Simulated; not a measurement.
# A scaling study of G0W0 on LaWN3 (R3m)

How does the cost of G0W0 grow with the cell? The test case is LaWN3 (R3m).

Program: an electronic-structure code. Level of theory: G0W0 on LDA, plane waves, PAW. Results are calculated unless marked as measured.

This is a report of a sequence of runs, with most program output left out.

### Step 1. Starting point

Symmetry: R3m, No. 160, trigonal system. Conventional cell: a = 5.703 Å, b = 5.703 Å, c = 7.063 Å, α = 90.00°, β = 90.00°, γ = 120.00°. Nearest to La lie 12 N at 2.59 to 3.17 Å. Nearest to W lie 6 N at 1.89 to 2.19 Å. N has 2 W at 1.89 to 2.19 Å and 4 La at 2.59 to 3.17 Å nearest. Farther neighbours and most contacts between anions are not listed.

Coordinates:

```cif
data_structure
_symmetry_space_group_name_H-M 'P 1'
_symmetry_Int_Tables_number 1
_cell_length_a 4.0475
_cell_length_b 4.0475
_cell_length_c 4.0475
_cell_angle_alpha 89.572
_cell_angle_beta 89.572
_cell_angle_gamma 89.572
_cell_volume 66.30
loop_
_atom_site_label
_atom_site_type_symbol
_atom_site_fract_x
_atom_site_fract_y
_atom_site_fract_z
_atom_site_occupancy
La1 La 0.04542 0.04542 0.04542 1
W2 W 0.55081 0.55081 0.55081 1
N3 N 0.08692 0.59593 0.59593 1
N4 N 0.59593 0.59593 0.08692 1
N5 N 0.59593 0.08692 0.59593 1
```

The cell and positions are those that the Materials Project relaxed with its own functionals (PBE, PBE+U or r2SCAN), kept fixed. Spin-orbit coupling is left out unless a step names it. The default PAW set here is soft_2. Its files were made with PBE.

### Step 2. 5 atoms (1×1×1 cells), 4×4×4 mesh

G0W0 replaces the xc potential by the self-energy, built once from these orbitals. Only a window of levels is corrected, while the sums run over the empty bands that the input names.

The input, input.yaml:

```yaml
crystal:
  lattice:
    - [2.8512741727, 1.6461839111, 2.3542080609]
    - [-2.8512741727, 1.6461839111, 2.3542080609]
    - [0.0, -3.2923678223, 2.3542080609]
  atoms:
    - { symbol: La, position: [0.045418, 0.045418, 0.045418] }
    - { symbol: W, position: [0.550814, 0.550814, 0.550814] }
    - { symbol: "N", position: [0.086918, 0.59593, 0.59593] }
    - { symbol: "N", position: [0.59593, 0.59593, 0.086918] }
    - { symbol: "N", position: [0.59593, 0.086918, 0.59593] }
kpoints:
  mp_grid: { grid: [4, 4, 4] }
hamiltonian:
  xc: lda
scf:
  occupations: { method: fixed }
gw:
  n_empty_bands: 69
  ecut_chi: 60.0
  qp_bands: [v1, c1]
  qp_kpoints: band_edges
  screening: { model: contour_deformation }
```

Launch:

```
> dft run input.yaml --threads 16 --pin off --max-ram 36864MiB --backend cpu --events-out ev --progress --plain --runs-dir out
```

The job ended after 4.2 s (16 threads of Arm Neoverse V2, shared host; peak memory 0.79 GiB; 43 s of CPU time).

Numbers from this step:

| Quantity | Value |
| --- | --- |
| bands summed | 89 |
| RPA ε∞ on this mesh (eigenvalues) | 9.710, 12.40, 12.40 |
| plane waves in the screening matrix | 81 |
| q-points in the mesh | 64 |
| G0W0 gap on the mesh | 1.289 eV |
| k of the valence top | -0.5, -0.5, -0.5 |
| k of the conduction bottom | 0, 0, 0 |
| starting gap on the mesh | 0.8917 eV |
| Z at the valence top | 0.7414 |
| Z at the conduction bottom | 0.7678 |
| least direct G0W0 gap on the computed points | 2.608 eV |

The gap on the mesh goes from 0.89 eV to 1.29 eV, a correction of +0.40 eV. Between the two edge states, bare exchange in place of the xc potential would open the gap by 5.89 eV, and correlation takes back 5.49 eV.

### Step 3. No symmetry, 4×4×4 mesh

input.yaml, as its differences from that of step 2:

```diff
@@ -11,2 +11,3 @@
     - { symbol: "N", position: [0.59593, 0.086918, 0.59593] }
+  symmetry: { detect: false }
 kpoints:
```

Elapsed: 16 s, on 16 threads; peak memory 0.99 GiB.

Numbers from this step:

```
bands summed                                 : 89
RPA ε∞ on this mesh (eigenvalues)            : 9.710, 12.40, 12.40
plane waves in the screening matrix          : 81
G0W0 gap on the mesh                         : 1.289 eV
k of the valence top                         : -0.5, -0.5, -0.5
k of the conduction bottom                   : 0, 0, 0
starting gap on the mesh                     : 0.8917 eV
least direct G0W0 gap on the computed points : 2.608 eV
```

Against the run with 4×4×4 mesh, 69 empty bands, screening to 60 eV, the gap moves by +0.000 eV.

### Step 4. 1 thread, 4×4×4 mesh

input.yaml, as its differences from that of step 3:

```diff
@@ -11,3 +11,2 @@
     - { symbol: "N", position: [0.59593, 0.086918, 0.59593] }
-  symmetry: { detect: false }
 kpoints:
```

Launch:

```
> dft run input.yaml --threads 1 --pin off --max-ram 36864MiB --backend cpu --events-out ev --progress --plain --runs-dir out
```

Run time: 29 s. Hardware: 1 thread; peak memory 0.34 GiB.

(Unchanged from step 3.)

Against the run with 4×4×4 mesh, 69 empty bands, screening to 60 eV, the gap moves by +0.000 eV.

### Step 5. 2 threads, 4×4×4 mesh

input.yaml is that of step 4.

Launch:

```
> dft run input.yaml --threads 2 --pin off --max-ram 36864MiB --backend cpu --events-out ev --progress --plain --runs-dir out
```

Wall time 16 s (2 threads); peak memory 0.37 GiB; 29 s of CPU time.

(Unchanged from step 3.)

Against the run with 4×4×4 mesh, 69 empty bands, screening to 60 eV, the gap moves by +0.000 eV.

### Step 6. 4 threads, 4×4×4 mesh

input.yaml is that of step 5.

Launch:

```
> dft run input.yaml --threads 4 --pin off --max-ram 36864MiB --backend cpu --events-out ev --progress --plain --runs-dir out
```

Wall time 9.1 s (4 threads); peak memory 0.46 GiB; 30 s of CPU time.

(Unchanged from step 3.)

Against the run with 4×4×4 mesh, 69 empty bands, screening to 60 eV, the gap moves by +0.000 eV.

### Step 7. 8 threads, 4×4×4 mesh

input.yaml is that of step 6.

Launch:

```
> dft run input.yaml --threads 8 --pin off --max-ram 36864MiB --backend cpu --events-out ev --progress --plain --runs-dir out
```

The job ended after 5.9 s (8 threads; peak memory 0.61 GiB).

(Unchanged from step 3.)

Against the run with 4×4×4 mesh, 69 empty bands, screening to 60 eV, the gap moves by +0.000 eV.

### Step 8. 10 atoms (2×1×1 cells), 2×4×4 mesh

The input, input.yaml:

```yaml
crystal:
  lattice:
    - [5.7025483454, 3.2923678222, 4.7084161218]
    - [-2.8512741727, 1.6461839111, 2.3542080609]
    - [0.0, -3.2923678223, 2.3542080609]
  atoms:
    - { symbol: La, position: [0.022709, 0.045418, 0.045418] }
    - { symbol: W, position: [0.275407, 0.550814, 0.550814] }
    - { symbol: "N", position: [0.043459, 0.59593, 0.59593] }
    - { symbol: "N", position: [0.297965, 0.59593, 0.086918] }
    - { symbol: "N", position: [0.297965, 0.086918, 0.59593] }
    - { symbol: La, position: [0.522709, 0.045418, 0.045418] }
    - { symbol: W, position: [0.775407, 0.550814, 0.550814] }
    - { symbol: "N", position: [0.543459, 0.59593, 0.59593] }
    - { symbol: "N", position: [0.797965, 0.59593, 0.086918] }
    - { symbol: "N", position: [0.797965, 0.086918, 0.59593] }
kpoints:
  mp_grid: { grid: [2, 4, 4] }
hamiltonian:
  xc: lda
scf:
  occupations: { method: fixed }
gw:
  n_empty_bands: 138
  ecut_chi: 60.0
  qp_bands: [v1, c1]
  qp_kpoints: band_edges
  screening: { model: contour_deformation }
```

Launch:

```
> dft run input.yaml --threads 16 --pin off --max-ram 36864MiB --backend cpu --events-out ev --progress --plain --runs-dir out
```

Run time: 16 s. Hardware: 16 threads; peak memory 2.4 GiB.

Numbers from this step:

```yaml
bands_summed: 178
rpa_eps_infinity_on_this_mesh_eigenvalues: 9.710, 12.40, 12.40
plane_waves_in_the_screening_matrix: 151
g0w0_gap_on_the_mesh: 1.288 eV
k_of_the_valence_top: 0, -0.5, -0.5
k_of_the_conduction_bottom: 0, 0, 0
starting_gap_on_the_mesh: 0.8917 eV
least_direct_g0w0_gap_on_the_computed_points: 2.125 eV
```

The gap on the mesh goes from 0.89 eV to 1.29 eV, a correction of +0.40 eV. Between the two edge states, bare exchange in place of the xc potential would open the gap by 5.89 eV, and correlation takes back 5.49 eV.

### Step 9. 20 atoms (2×2×1 cells), 2×2×4 mesh

The input, input.yaml:

```yaml
crystal:
  lattice:
    - [5.7025483454, 3.2923678222, 4.7084161218]
    - [-5.7025483454, 3.2923678222, 4.7084161218]
    - [0.0, -3.2923678223, 2.3542080609]
  atoms:
    - { symbol: La, position: [0.022709, 0.022709, 0.045418] }
    - { symbol: W, position: [0.275407, 0.275407, 0.550814] }
    - { symbol: "N", position: [0.043459, 0.297965, 0.59593] }
    - { symbol: "N", position: [0.297965, 0.297965, 0.086918] }
    - { symbol: "N", position: [0.297965, 0.043459, 0.59593] }
    - { symbol: La, position: [0.022709, 0.522709, 0.045418] }
    - { symbol: W, position: [0.275407, 0.775407, 0.550814] }
    - { symbol: "N", position: [0.043459, 0.797965, 0.59593] }
    - { symbol: "N", position: [0.297965, 0.797965, 0.086918] }
    - { symbol: "N", position: [0.297965, 0.543459, 0.59593] }
    - { symbol: La, position: [0.522709, 0.022709, 0.045418] }
    - { symbol: W, position: [0.775407, 0.275407, 0.550814] }
    - { symbol: "N", position: [0.543459, 0.297965, 0.59593] }
    - { symbol: "N", position: [0.797965, 0.297965, 0.086918] }
    - { symbol: "N", position: [0.797965, 0.043459, 0.59593] }
    - { symbol: La, position: [0.522709, 0.522709, 0.045418] }
    - { symbol: W, position: [0.775407, 0.775407, 0.550814] }
    - { symbol: "N", position: [0.543459, 0.797965, 0.59593] }
    - { symbol: "N", position: [0.797965, 0.797965, 0.086918] }
    - { symbol: "N", position: [0.797965, 0.543459, 0.59593] }
kpoints:
  mp_grid: { grid: [2, 2, 4] }
hamiltonian:
  xc: lda
scf:
  occupations: { method: fixed }
gw:
  n_empty_bands: 276
  ecut_chi: 60.0
  qp_bands: [v1, c1]
  qp_kpoints: band_edges
  screening: { model: contour_deformation }
```

The job ended after 49 s (16 threads; peak memory 5.5 GiB).

This step gave:

* bands summed: 356
* RPA ε∞ on this mesh (eigenvalues): 9.710, 12.40, 12.40
* plane waves in the screening matrix: 293
* G0W0 gap on the mesh: 1.289 eV
* k of the valence top: 0, 0, -0.5
* k of the conduction bottom: 0, 0, 0
* starting gap on the mesh: 0.8917 eV
* least direct G0W0 gap on the computed points: 1.628 eV

The gap on the mesh goes from 0.89 eV to 1.29 eV, a correction of +0.40 eV. Between the two edge states, bare exchange in place of the xc potential would open the gap by 5.89 eV, and correlation takes back 5.49 eV.

### Step 10. 40 atoms (2×2×2 cells), 2×2×2 mesh

The input, input.yaml:

```yaml
crystal:
  lattice:
    - [5.7025483454, 3.2923678222, 4.7084161218]
    - [-5.7025483454, 3.2923678222, 4.7084161218]
    - [0.0, -6.5847356446, 4.7084161218]
  atoms:
    - { symbol: La, position: [0.022709, 0.022709, 0.022709] }
    - { symbol: W, position: [0.275407, 0.275407, 0.275407] }
    - { symbol: "N", position: [0.043459, 0.297965, 0.297965] }
    - { symbol: "N", position: [0.297965, 0.297965, 0.043459] }
    - { symbol: "N", position: [0.297965, 0.043459, 0.297965] }
    - { symbol: La, position: [0.022709, 0.022709, 0.522709] }
    - { symbol: W, position: [0.275407, 0.275407, 0.775407] }
    - { symbol: "N", position: [0.043459, 0.297965, 0.797965] }
    - { symbol: "N", position: [0.297965, 0.297965, 0.543459] }
    - { symbol: "N", position: [0.297965, 0.043459, 0.797965] }
    - { symbol: La, position: [0.022709, 0.522709, 0.022709] }
    - { symbol: W, position: [0.275407, 0.775407, 0.275407] }
    - { symbol: "N", position: [0.043459, 0.797965, 0.297965] }
    - { symbol: "N", position: [0.297965, 0.797965, 0.043459] }
    - { symbol: "N", position: [0.297965, 0.543459, 0.297965] }
    - { symbol: La, position: [0.022709, 0.522709, 0.522709] }
    - { symbol: W, position: [0.275407, 0.775407, 0.775407] }
    - { symbol: "N", position: [0.043459, 0.797965, 0.797965] }
    - { symbol: "N", position: [0.297965, 0.797965, 0.543459] }
    - { symbol: "N", position: [0.297965, 0.543459, 0.797965] }
    - { symbol: La, position: [0.522709, 0.022709, 0.022709] }
    - { symbol: W, position: [0.775407, 0.275407, 0.275407] }
    - { symbol: "N", position: [0.543459, 0.297965, 0.297965] }
    - { symbol: "N", position: [0.797965, 0.297965, 0.043459] }
    - { symbol: "N", position: [0.797965, 0.043459, 0.297965] }
    - { symbol: La, position: [0.522709, 0.022709, 0.522709] }
    - { symbol: W, position: [0.775407, 0.275407, 0.775407] }
    - { symbol: "N", position: [0.543459, 0.297965, 0.797965] }
    - { symbol: "N", position: [0.797965, 0.297965, 0.543459] }
    - { symbol: "N", position: [0.797965, 0.043459, 0.797965] }
    - { symbol: La, position: [0.522709, 0.522709, 0.022709] }
    - { symbol: W, position: [0.775407, 0.775407, 0.275407] }
    - { symbol: "N", position: [0.543459, 0.797965, 0.297965] }
    - { symbol: "N", position: [0.797965, 0.797965, 0.043459] }
    - { symbol: "N", position: [0.797965, 0.543459, 0.297965] }
    - { symbol: La, position: [0.522709, 0.522709, 0.522709] }
    - { symbol: W, position: [0.775407, 0.775407, 0.775407] }
    - { symbol: "N", position: [0.543459, 0.797965, 0.797965] }
    - { symbol: "N", position: [0.797965, 0.797965, 0.543459] }
    - { symbol: "N", position: [0.797965, 0.543459, 0.797965] }
kpoints:
  mp_grid: { grid: [2, 2, 2] }
hamiltonian:
  xc: lda
scf:
  occupations: { method: fixed }
gw:
  n_empty_bands: 552
  ecut_chi: 60.0
  qp_bands: [v1, c1]
  qp_kpoints: band_edges
  screening: { model: contour_deformation }
```

It took 86 s on 16 threads; peak memory 7.3 GiB; 20 min of CPU time.

This step gave:

- bands summed: 712
- RPA ε∞ on this mesh (eigenvalues): 9.710, 12.40, 12.40
- plane waves in the screening matrix: 563
- G0W0 gap on the mesh: 1.289 eV
- k of the valence top: 0, 0, 0
- k of the conduction bottom: 0, 0, 0
- starting gap on the mesh: 0.8917 eV
- least direct G0W0 gap on the computed points: 1.289 eV

The gap on the mesh goes from 0.89 eV to 1.29 eV, a correction of +0.40 eV. Between the two edge states, bare exchange in place of the xc potential would open the gap by 5.89 eV, and correlation takes back 5.49 eV.

(Continued in part 2 of 2.)

[Paths, hosts, dates, memory and timing lines, banners, echoed tables and standing remarks are left out of the program output.]

[Logs are printed without paths, hosts, clocks, repeated set-up lines and the standing remarks that a program may print on its own settings, such as how far it seeks lower states.]

[Runs of the session that timed out or met a known fault of the program may be left out.]

[Cells called generated may have been cut or substituted from an entry of the Crystallography Open Database or the Materials Project.]

[Hosts, paths, dates, database ids (printed as entryN), source tags and the programs' standing remarks are cut or masked in the printed files.]
